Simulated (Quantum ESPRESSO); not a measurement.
**E(M) of Li2CuO2**

Wanted: E(M) for Li2CuO2 from a parallel start.

Calculated with Quantum ESPRESSO 7.5; PBEsol; plane waves with GBRV 1.5 PBEsol potentials, no spin-orbit coupling.

Most raw output is cut from this account.

## Step 1: Starting point

It takes space group Immm (No. 71, orthorhombic). Conventional cell: a = 2.860 Å, b = 3.654 Å, c = 9.377 Å, α = 90.00°, β = 90.00°, γ = 90.00°. Nearest to Li lie 4 O at 1.94 to 1.97 Å. Nearest to Cu lie 4 O at 1.96 Å. Nearest to O lie 4 Li at 1.94 to 1.97 Å and 2 Cu at 1.96 Å. Farther neighbours and most contacts between anions are not listed.

As a file:

```cif
data_structure
_symmetry_space_group_name_H-M 'P 1'
_symmetry_Int_Tables_number 1
_cell_length_a 5.2314
_cell_length_b 5.2314
_cell_length_c 5.2314
_cell_angle_alpha 148.270
_cell_angle_beta 139.113
_cell_angle_gamma 52.660
_cell_volume 49.01
loop_
_atom_site_label
_atom_site_type_symbol
_atom_site_fract_x
_atom_site_fract_y
_atom_site_fract_z
_atom_site_occupancy
Li1 Li 0.78690 0.28690 0.50000 1
Li2 Li 0.21310 0.71310 0.50000 1
Cu3 Cu 0.50000 0.00000 0.50000 1
O4 O 0.35770 0.35770 0.00000 1
O5 O 0.64230 0.64230 0.00000 1
```

The cell comes from the Crystallography Open Database.

## Step 2: No moment imposed

File pw.in:

```
&CONTROL
  calculation = 'scf'
  prefix = 'pwscf'
  outdir = './tmp'
  pseudo_dir = './pseudo'
  disk_io = 'nowf'
/
&SYSTEM
  ibrav = 0
  celldm(1) = 8
  nat = 5
  ntyp = 3
  ecutwfc = 40
  ecutrho = 280
  nbnd = 28
  occupations = 'smearing'
  smearing = 'fd'
  degauss = 0.00734986
  nspin = 2
  starting_magnetization(1) = 0
  starting_magnetization(2) = 0.0526
  starting_magnetization(3) = 0
/
&ELECTRONS
  conv_thr = 1d-08
  electron_maxstep = 150
  mixing_beta = 0.3
/
ATOMIC_SPECIES
Li      6.9400 li_pbesol_v1.4.uspp.F.UPF
Cu     63.5460 cu_pbesol_v1.2.uspp.F.UPF
O      15.9990 o_pbesol_v1.2.uspp.F.UPF
CELL_PARAMETERS alat
  -0.3378145285111    0.4316217144163    1.1075448600666
   0.3378145285111   -0.4316217144163    1.1075448600666
   0.3378145285111    0.4316217144163   -1.1075448600666
ATOMIC_POSITIONS crystal
Li      0.7869000000    0.2869000000    0.5000000000
Li      0.2131000000    0.7131000000    0.5000000000
Cu      0.5000000000    0.0000000000    0.5000000000
O       0.3577000000    0.3577000000    0.0000000000
O       0.6423000000    0.6423000000    0.0000000000
K_POINTS automatic
10 10 10 0 0 0
```

Run with:

```console
OMP_NUM_THREADS=1 mpirun -n 2 pw.x -nk 2 -in pw.in > pw.out
```

Wall time 6.8 min (2 MPI ranks of Arm Neoverse V1, shared host); peak memory 0.47 GiB.

Spin moment in the atom's sphere by atom:

```tsv
atom	spin moment in the atom's sphere (μB)
Li1	0.004
Li2	0.004
Cu3	0.516
O4	0.169
O5	0.169
```

Numbers from this step:

| Quantity | Value |
| --- | --- |
| smearing term TS | 0.03037 eV |
| magnetization | 0.874 μB |
| absolute magnetization | 0.975 μB |
| final state | ferromagnetic |

## Step 3: Moment fixed at 0 μB

The two spin channels are filled to separate Fermi energies, so that the total moment meets the target. Half of the up one less the down one is the slope dE/dM.

Changes to pw.in since step 2:

```diff
@@ -20,4 +20,5 @@
   starting_magnetization(1) = 0
-  starting_magnetization(2) = 0.0526
+  starting_magnetization(2) = 0.0026
   starting_magnetization(3) = 0
+  tot_magnetization = 0
 /
```

Wall time 5.4 min (2 MPI ranks); peak memory 0.49 GiB.

This step gave:

```yaml
magnetization: 0 μB
absolute_magnetization: 0 μB
half_the_difference_of_the_two_fermi_energies: 0 meV
largest_moment: 0 μB
```

## Step 4: Moment fixed at 0.246 μB

Changes to pw.in since step 3:

```diff
@@ -20,5 +20,5 @@
   starting_magnetization(1) = 0
-  starting_magnetization(2) = 0.0026
+  starting_magnetization(2) = 0.0129
   starting_magnetization(3) = 0
-  tot_magnetization = 0
+  tot_magnetization = 0.246
 /
```

It took 5.2 min on 2 MPI ranks; peak memory 0.42 GiB; 10 min of CPU time.

Spin moment in the atom's sphere by atom:

```tsv
atom	spin moment in the atom's sphere (μB)
Li1	0.001
Li2	0.001
Cu3	0.151
O4	0.045
O5	0.045
```

Read from the output:

```
magnetization                                 : 0.246 μB
absolute magnetization                        : 0.275 μB
half the difference of the two Fermi energies : -41.3 meV
```

## Step 5: Moment fixed at 0.491 μB

Changes to pw.in since step 4:

```diff
@@ -20,5 +20,5 @@
   starting_magnetization(1) = 0
-  starting_magnetization(2) = 0.0129
+  starting_magnetization(2) = 0.0258
   starting_magnetization(3) = 0
-  tot_magnetization = 0.246
+  tot_magnetization = 0.491
 /
```

It took 5.2 min on 2 MPI ranks; peak memory 0.44 GiB; 10 min of CPU time.

This step gave:

```
magnetization                                 : 0.491 μB
absolute magnetization                        : 0.549 μB
half the difference of the two Fermi energies : -69.3 meV
largest moment                                : 0.2985 μB
```

## Step 6: All moments

The runs not shown differ in the target, the start and the number of states alone. The point at 0.87 μB is the free run, entered with slope zero.

The energy over the lowest by total spin moment:

```tsv
total spin moment (μB a cell)	energy over the lowest (meV a cell)
0.000	41.0
0.246	35.8
0.491	21.9
0.737	4.83
0.874	0
0.983	7.69
1.228	397
1.474	875
```

dE/dM against total spin moment:

```tsv
total spin moment (μB a cell)	dE/dM (meV/μB)
0.000	-0.00489
0.246	-41.3
0.491	-69.3
0.737	-58.4
0.874	0
0.983	208
1.228	1862
1.474	2006
```

Table of largest site moment by total spin moment:

```tsv
total spin moment (μB a cell)	largest site moment (μB)
0.000	3.8e-6
0.246	0.151
0.491	0.299
0.737	0.441
0.874	0.516
0.983	0.574
1.228	0.647
1.474	0.706
```

## Step 7: What came out

```yaml
moment_of_the_free_run: 0.87 μB a cell
energy_at_zero_total_moment: 41.0 meV a cell over the lowest
delta_e_delta_m2_from_the_lowest_point_to_1p23_and_to_0p49_mu_b: 3168 and 149 meV/μB²
```

In words: At zero total moment the site moments vanish, so the 41 meV a cell is the energy of forming them. The points show one minimum alone. The cell holds one seeded atom, so opposed orders, which may lie lower, cannot form in it. Energies are free energies at an electronic temperature of 1160 K, which lowers moments and differences where the moments are itinerant. No Hubbard term acts here. In such compounds local and semilocal functionals without one often delocalise the d electrons, and can shrink or lose moments and miss the size, sign and order of the couplings. The smearing term is large for its width, so states at the Fermi level are partly filled: at this level the cell is a metal or has a gap of a few widths at most. By charge balance Cu is d9; such ions mostly distort their surroundings (Jahn–Teller), and their compounds are mostly insulators, which a run without U in an unrelaxed cell can miss.

[Logs and program files are shortened in this print: banners, set-up blocks, solver, clock and traceback lines can be left out without a mark of their own.]

[Logs are printed without paths, hosts, clocks, repeated set-up lines and the standing remarks that a program may print on its own settings, such as how far it seeks lower states.]

[Hosts, paths, dates, database ids (printed as entryN), source tags and the programs' standing remarks are cut or masked in the printed files.]

[Where a cell is said to come from a database of computed structures, the database is the Materials Project.]
